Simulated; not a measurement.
# From HSE06 to G0W0: LaNbO4 (C2/c), part 2 of 2

Aim: the quasiparticle gap of LaNbO4 (C2/c), starting from HSE06.

HSE06, then G0W0 on it, plane waves, PAW. Known limits of the many-body steps: finite bands, screening cutoff and k mesh; no spin-orbit coupling in G0W0.

So far. Step 2 (The starting point: HSE06): Over mesh and listed points the gap is 5.235 eV, from k = Γ to k = (-0.500, 0.500, 0.000). The least direct gap found is 5.394 eV, at k = (-0.500, 0.500, 0.000).

In doubt: masses and optical values from hybrid runs of this build are listed as unsure (step 3), which bears on the screening that GW takes from such a start.

### Step 3. One-shot GW

G0W0 replaces the xc potential by a self-energy built once from the orbitals of the start. Levels are corrected in the window of bands that the input names, at points of the mesh.

This step: G0W0 on HSE06, plane waves, PAW.

Contents of input.yaml:

```yaml
crystal:
  lattice:
    - [3.6708003299, -5.7595, 0.0]
    - [3.6708003299, 5.7595, 0.0]
    - [-3.4059400324, 0.0, 3.931042379]
  atoms:
    - { symbol: La, position: [0.6299844719, 0.3700155281, 0.25] }
    - { symbol: La, position: [0.3700155281, 0.6299844719, 0.75] }
    - { symbol: Nb, position: [0.1021045416, 0.8978954584, 0.25] }
    - { symbol: Nb, position: [0.8978954584, 0.1021045416, 0.75] }
    - { symbol: O, position: [0.0552478889, 0.6492337013, 0.3415243402] }
    - { symbol: O, position: [0.3507662987, 0.9447521111, 0.1584756598] }
    - { symbol: O, position: [0.9447521111, 0.3507662987, 0.6584756598] }
    - { symbol: O, position: [0.6492337013, 0.0552478889, 0.8415243402] }
    - { symbol: O, position: [0.7953590848, 0.7316029856, 0.8130016407] }
    - { symbol: O, position: [0.2683970144, 0.2046409152, 0.6869983593] }
    - { symbol: O, position: [0.2046409152, 0.2683970144, 0.1869983593] }
    - { symbol: O, position: [0.7316029856, 0.7953590848, 0.3130016407] }
kpoints:
  mp_grid: { grid: [4, 4, 4] }
hamiltonian:
  xc: hse06
scf:
  occupations: { method: fixed }
gw:
  n_empty_bands: 355
  ecut_chi: 96
  qp_bands: [v4, c4]
  qp_kpoints: band_edges
  screening: { model: contour_deformation }
```

On the command line:

```bash
dft run input.yaml --threads 24 --pin off --max-ram 82944MiB --backend cuda --events-out ev --progress --plain --runs-dir out --devices 1 --max-vram 78GiB
```

Numbers of over 12 decimals in the logs are rounded to 6 here.

The program printed:

```text
GPUs: using 1 of 1 available (devices: 1).
[...]
Crystal: 12 atoms, lattice volume = 166.220 Å³
Basis set: ecut = 420 eV, 3257 PW (Γ)
Bands: 60, of which v1, the nominal top of the filled ones, is band 48 counted from 1 (47 counted from 0)
Symmetry: 4 space group operations
[...]
k-points: 24 of 64
[...]
SCF iter   1: F=—  HF=-26162.262990 eV  |F-HF|=—  |Δ(HF+E_count)|=         —  Δρ=2.31e-3  dr2=2.66e-3  ethr=1.77e-3  ⟨swp⟩=5.1  Hψ=7156  notcnv=0
[...]
SCF iter   2: F=—  HF=-26162.273971 eV  |F-HF|=—  |Δ(HF+E_count)|=   1.10e-2  Δρ=1.42e-3  dr2=1.91e-3  ethr=2.78e-6  ⟨swp⟩=7.9  Hψ=7010  notcnv=0  defer=1
[...]
SCF iter   4: F=-26162.274833 eV  HF=-26162.274825 eV  |F-HF|=7.23e-6  |Δ(HF+E_count)|=   1.05e-4  Δρ=2.10e-4  dr2=3.93e-5  ethr=6.49e-8  ⟨swp⟩=5.6  Hψ=8108  notcnv=0
[...]
SCF 1 stopped early in 4 iterations: F = -26162.274833 eV  dr2 = 3.93e-5
[...]
hybrid outer 1: dexx = +7.423e-2 eV, tail = 2.95e-4 eV
[...]
SCF 3 converged in 4 iterations: F = -26174.126220 eV  dr2 = 3.37e-8
[...]
16    52     14.2964   -13.7670    -4.5705   -19.4286  0.8109    15.3978    15.3875  root
    17    45      7.2898   -25.5133     4.2469   -21.5078  0.7843     7.5306     7.5312  root
    17    46      7.5341   -25.7052     4.2010   -21.7627  0.7862     7.7919     7.7925  root
    17    47      7.5622   -25.4912     4.2770   -21.4594  0.7826     7.8068     7.8074  root
    17    48      7.7411   -25.7761     4.1751   -21.8713  0.7864     8.0108     8.0115  root
    17    49     13.5316   -12.6597    -4.5189   -18.1106  0.8173    14.4707    14.4636  root
    17    50     13.8043   -13.4703    -4.5348   -19.0324  0.8115    14.8407    14.8316  root
    17    51     13.9763   -13.2943    -4.6095   -18.9624  0.8143    15.0442    15.0348  root
    17    52     14.1509   -13.1782    -4.4981   -18.6786  0.8150    15.1615    15.1532  root
    18    45      7.3350   -25.5502     4.1690   -21.6173  0.7850     7.5705     7.5710  root
    18    46      7.4735   -25.6151     4.2622   -21.6306  0.7838     7.7505     7.7512  root
    18    47      7.7320   -25.5522     4.2168   -21.5981  0.7845     7.9941     7.9947  root
    18    48      7.9201   -25.9481     4.2387   -21.9932  0.7852     8.2032     8.2040  root
    18    49     13.4147   -11.6445    -4.5573   -17.0339  0.8257    14.2521    14.2468  root
    18    50     13.7368   -13.5650    -4.5745   -19.1874  0.8110    14.7942    14.7848  root
    18    51     13.8733   -12.9773    -4.6733   -18.6098  0.8123    14.8405    14.8325  root
    18    52     14.2718   -12.7755    -4.7990   -18.5222  0.8136    15.2275    15.2195  root
    19    45      7.3005   -25.3305     4.2252   -21.3300  0.7836     7.5247     7.5252  root
    19    46      7.4730   -25.5512     4.1960   -21.6034  0.7844     7.7206     7.7212  root
    19    47      7.6136   -25.6932     4.2188   -21.7266  0.7850     7.8654     7.8659  root
    19    48      7.7636   -25.7537     4.2133   -21.8129  0.7865     8.0355     8.0362  root
    19    49     13.5066   -12.8256    -4.5265   -18.3179  0.8167    14.4800    14.4724  root
    19    50     13.8168   -13.1398    -4.6019   -18.7464  0.8132    14.8301    14.8215  root
    19    51     13.9182   -13.2060    -4.5629   -18.7722  0.8140    14.9300    14.9215  root
    19    52     14.2234   -13.1678    -4.6427   -18.8229  0.8146    15.2446    15.2358  root
    20    45      7.3878   -25.3742     4.2458   -21.3620  0.7834     7.6208     7.6213  root
    20    46      7.3878   -25.3742     4.2458   -21.3620  0.7834     7.6208     7.6213  root
    20    47      7.5364   -25.6935     4.1775   -21.7664  0.7859     7.7863     7.7868  root
    20    48      7.5364   -25.6935     4.1775   -21.7664  0.7859     7.7863     7.7868  root
    20    49     13.4547   -12.5795    -4.5353   -18.0520  0.8182    14.3990    14.3919  root
    20    50     13.4547   -12.5795    -4.5353   -18.0520  0.8182    14.3990    14.3919  root
    20    51     14.1819   -13.8368    -4.5460   -19.4962  0.8112    15.3059    15.2953  root
    20    52     14.1819   -13.8368    -4.5460   -19.4962  0.8112    15.3059    15.2953  root
    21    45      7.4573   -25.5092     4.2728   -21.4996  0.7835     7.7198     7.7205  root
    21    46      7.5885   -25.7234     4.2886   -21.6866  0.7838     7.8397     7.8403  root
    21    47      7.6960   -25.6265     4.2676   -21.6037  0.7823     7.9403     7.9409  root
    21    48      7.8170   -25.7133     4.1928   -21.8075  0.7863     8.1033     8.1041  root
    21    49     13.2109   -11.3964    -4.5386   -16.7334  0.8283    14.0139    14.0092  root
    21    50     13.7542   -13.1988    -4.6725   -18.8511  0.8113    14.7424    14.7340  root
    21    51     13.8873   -13.4038    -4.7157   -19.1433  0.8100    14.9204    14.9111  root
[...]
22    49     13.6624   -12.9401    -4.6075   -18.5075  0.8143    14.6300    14.6222  root
    22    50     13.7103   -13.0667    -4.4825   -18.5434  0.8166    14.7125    14.7046  root
    22    51     13.7992   -13.0377    -4.6252   -18.6511  0.8135    14.7958    14.7874  root
    22    52     14.1394   -12.6962    -4.5742   -18.2275  0.8182    15.1041    15.0965  root
    23    45      7.5009   -25.5945     4.2839   -21.5636  0.7827     7.7533     7.7539  root
    23    46      7.5009   -25.5945     4.2839   -21.5636  0.7827     7.7533     7.7539  root
    23    47      7.6328   -25.6397     4.1322   -21.7622  0.7866     7.8869     7.8875  root
    23    48      7.6328   -25.6397     4.1322   -21.7622  0.7866     7.8869     7.8875  root
    23    49     13.5218   -12.7336    -4.5368   -18.2111  0.8166    14.4696    14.4624  root
    23    50     13.5218   -12.7336    -4.5368   -18.2111  0.8166    14.4696    14.4624  root
    23    51     14.1988   -13.8631    -4.5490   -19.5169  0.8107    15.3140    15.3035  root
    23    52     14.1988   -13.8631    -4.5490   -19.5169  0.8107    15.3140    15.3035  root
```

Wall time 68 s (1 × NVIDIA GB200 (shared by 2 runs) with 24 threads of Arm Neoverse V2, shared host); peak memory 3.1 GiB; 3.9 min of CPU time.

This step gave:

| Item | Value |
| --- | --- |
| bands summed | 403 |
| RPA ε∞ on this mesh (eigenvalues) | 3.576, 3.649, 3.919 |
| plane waves in the screening matrix | 357 |
| q-points in the mesh | 64 |
| G0W0 gap over the corrected points | 5.745 eV |
| k of the valence top | 0, 0, 0 |
| k of the conduction bottom | -0.5, -0.5, 0 |
| starting gap on the mesh | 5.235 eV |
| Z at the valence top | 0.7853 |
| Z at the conduction bottom | 0.8283 |
| least direct G0W0 gap over the corrected points | 5.905 eV |

Over all 24 irreducible mesh points the G0W0 gap is 5.745 eV, from k = Γ to k = (-0.500, -0.500, 0.000). The HSE06 gap of this run on the mesh is 5.235 eV. The two states that bound the G0W0 gap lie that far apart at the start, so the correction of the gap is 5.745 − 5.235 = +0.510 eV.

Labels follow the order of the start: v1 is the top filled band, c1 the lowest empty one; levels that stay degenerate share a row, the window can cut a multiplet, doubted levels are not marked in this list, bands outside the window were not corrected, and the list may be a part of the corrected levels. The levels before and after the correction (eV, zero at the valence-band top of each column):

```
       conduction bottom  valence top
HSE06               5.23         0.00
 G0W0               5.74         0.00
```

```
                  level  occupation  energy (eV)
HSE06              Γ v3           2       -0.553
HSE06              Γ v2           2       -0.315
HSE06              Γ v1           2        0.000
HSE06              Γ c1           0        5.672
HSE06              Γ c2           0        5.705
HSE06              Γ c3           0        5.950
HSE06  (-0.5 -0.5 0) v3           2       -0.388
HSE06  (-0.5 -0.5 0) v2           2       -0.280
HSE06  (-0.5 -0.5 0) v1           2       -0.159
HSE06  (-0.5 -0.5 0) c1           0        5.235
HSE06  (-0.5 -0.5 0) c2           0        5.778
HSE06  (-0.5 -0.5 0) c3           0        5.911
 G0W0              Γ v3           2       -0.575
 G0W0              Γ v2           2       -0.349
 G0W0              Γ v1           2        0.000
 G0W0              Γ c1           0        6.388
 G0W0              Γ c2           0        6.351
 G0W0              Γ c3           0        6.635
 G0W0  (-0.5 -0.5 0) v3           2       -0.424
 G0W0  (-0.5 -0.5 0) v2           2       -0.324
 G0W0  (-0.5 -0.5 0) v1           2       -0.161
 G0W0  (-0.5 -0.5 0) c1           0        5.745
 G0W0  (-0.5 -0.5 0) c2           0        6.469
 G0W0  (-0.5 -0.5 0) c3           0        6.646
```

The parts of the quasiparticle energy for the two states that bound the G0W0 gap, in eV on the run's own scale (QP = start + Σx + Σc − Vxc, with Σc at the quasiparticle energy):

```
             edge                        k  band   start       Σx      Σc      Vxc      Z      QP
      valence top                        Γ    48   7.976  −25.979   4.232  −22.035  0.785   8.265
conduction bottom  (-0.500, -0.500, 0.000)    49  13.211  −11.396  −4.539  −16.733  0.828  14.009
```

For a hybrid start, Vxc holds its share of exact exchange.

### Step 4. Side by side

Each gap is the least one over the points named; times are wall times on shared hosts, not benchmarks. A G0W0 time includes the run's own self-consistent start. Runs with listed points see these and the mesh alone, so an edge that moves elsewhere is missed. Symmetry makes (-0.500, 0.500, 0.000) and (-0.500, -0.500, 0.000) one point.

```
     level   mesh       files, cutoff  bands summed, screening                          points  gap (eV)  valence top        conduction bottom  least direct gap (eV)  time
     HSE06  4×4×4  soft_2 PAW, 420 eV                        -          mesh and listed points     5.235            Γ   (-0.500, 0.500, 0.000)                  5.394  15 s
G0W0@HSE06  4×4×4  soft_2 PAW, 420 eV               403, 96 eV  all 24 irreducible mesh points     5.745            Γ  (-0.500, -0.500, 0.000)                  5.905  68 s
```

Computed less measured, in eV, for the reports listed at the start; nothing is added to the computed values:

```
                         row  computed (eV)  4.35 eV (2024)
                  HSE06, gap          5.235          +0.885
             G0W0@HSE06, gap          5.745          +1.395
G0W0@HSE06, least direct gap          5.905          +1.555
```

### Step 5. What came out

| Property | Result |
| --- | --- |
| HSE06 gap over mesh and listed points | 5.235 eV, from k = Γ to k = (-0.500, 0.500, 0.000) |
| G0W0@HSE06 gap over all 24 irreducible mesh points | 5.745 eV, from k = Γ to k = (-0.500, -0.500, 0.000) |
| GW settings | 4×4×4 mesh, 355 empty bands, screening to 96 eV |
| known limits | finite bands, screening cutoff and k mesh; no spin-orbit coupling in G0W0 |

**Reading.** Over all 24 irreducible mesh points the G0W0 gap is 5.745 eV, from k = Γ to k = (-0.500, -0.500, 0.000). The HSE06 gap of this run on the mesh is 5.235 eV. The two states that bound the G0W0 gap lie that far apart at the start, so the correction of the gap is 5.745 − 5.235 = +0.510 eV. The valence state moves by 8.265 − 7.976 = +0.289 eV and the conduction state by 14.009 − 13.211 = +0.798 eV, on the run's own scale; how far single levels stand from their limit in bands is not shown. Both edges that HSE06 shows over mesh and listed points lie at k points where levels were corrected. Levels at other points were not corrected, so a lower G0W0 gap elsewhere in the zone is not ruled out. No second run with other bands and screening cutoff is shown, so the distance to the basis limit is not known. On another start, G0W0@LDA runs of this series (4×4×4 mesh, soft_2 PAW; not shown as steps) give 5.530 eV with 173 bands and 48 eV, 5.310 eV with 403 bands and 96 eV and 5.364 eV with 811 bands and 160 eV. G0W0 on other starts in this series, not shown as steps and not all at these settings: 5.310 eV on LDA (4×4×4, soft_2 PAW, 403 bands, 96 eV) and 5.968 eV on PBE0 (4×4×4, soft_2 PAW, 403 bands, 96 eV). Two runs of this series at another level, not shown as steps, test spin-orbit coupling. LDA+SOC against LDA: 3.660 − 3.660 = +0.000 eV, with the same mesh, set of files (read in its fully relativistic form for the spin-orbit run) and cutoff, and both edges at the same k points. The spin-orbit run sees mesh and listed points alone, so its gap is an upper bound: the coupling can move an edge off these points, and the change over the zone, its sign included where it is small, is not known. What spin-orbit coupling does to the G0W0 levels was not computed, so no sum with the G0W0 gap is formed. Against experiment, G0W0@HSE06 at 5.745 eV lies +1.395 eV from 4.35 eV (2024). The differences hold parts that these runs do not separate: finite bands, cutoffs and mesh, points of the zone that were not corrected, the start of G0W0, spin-orbit coupling missing from it, static nuclei, no electron-hole attraction, and what each experiment reads as the gap. How much each gives is not known from the steps shown. The G0W0 runs are scalar-relativistic. The cell holds La; where the f levels lie against the gap was not analysed here. No pair of G0W0 runs that differ in the mesh alone is shown (4×4×4 is a supercell whose nearest images lie 21 Å apart), so the error from the mesh is not known here. G0W0 is shown with one set of atomic data (soft_2 PAW), so the error from the files is not known here.

[Paths, hosts, dates, memory and timing lines, banners, echoed tables and standing remarks are left out of the program output.]

[Logs are printed without paths, hosts, clocks, repeated set-up lines and the standing remarks that a program may print on its own settings, such as how far it seeks lower states.]

[Runs of the session that timed out or met a known fault of the program may be left out.]

[Cells called generated may have been cut or substituted from an entry of the Crystallography Open Database or the Materials Project.]

[Hosts, paths, dates, database ids (printed as entryN), source tags and the programs' standing remarks are cut or masked in the printed files.]

[Where an RPA ε∞ is given, it is that of the G0W0 mesh and is not shown converged in it. Names of k-points follow the symmetry that the program found, which can be lower than the space group named. Band edges on a path are those of the sampled points; other points can move an edge, and change direct to indirect where valleys lie close.]

[Hybrid gaps are those of their k-mesh and are not shown converged in it.]
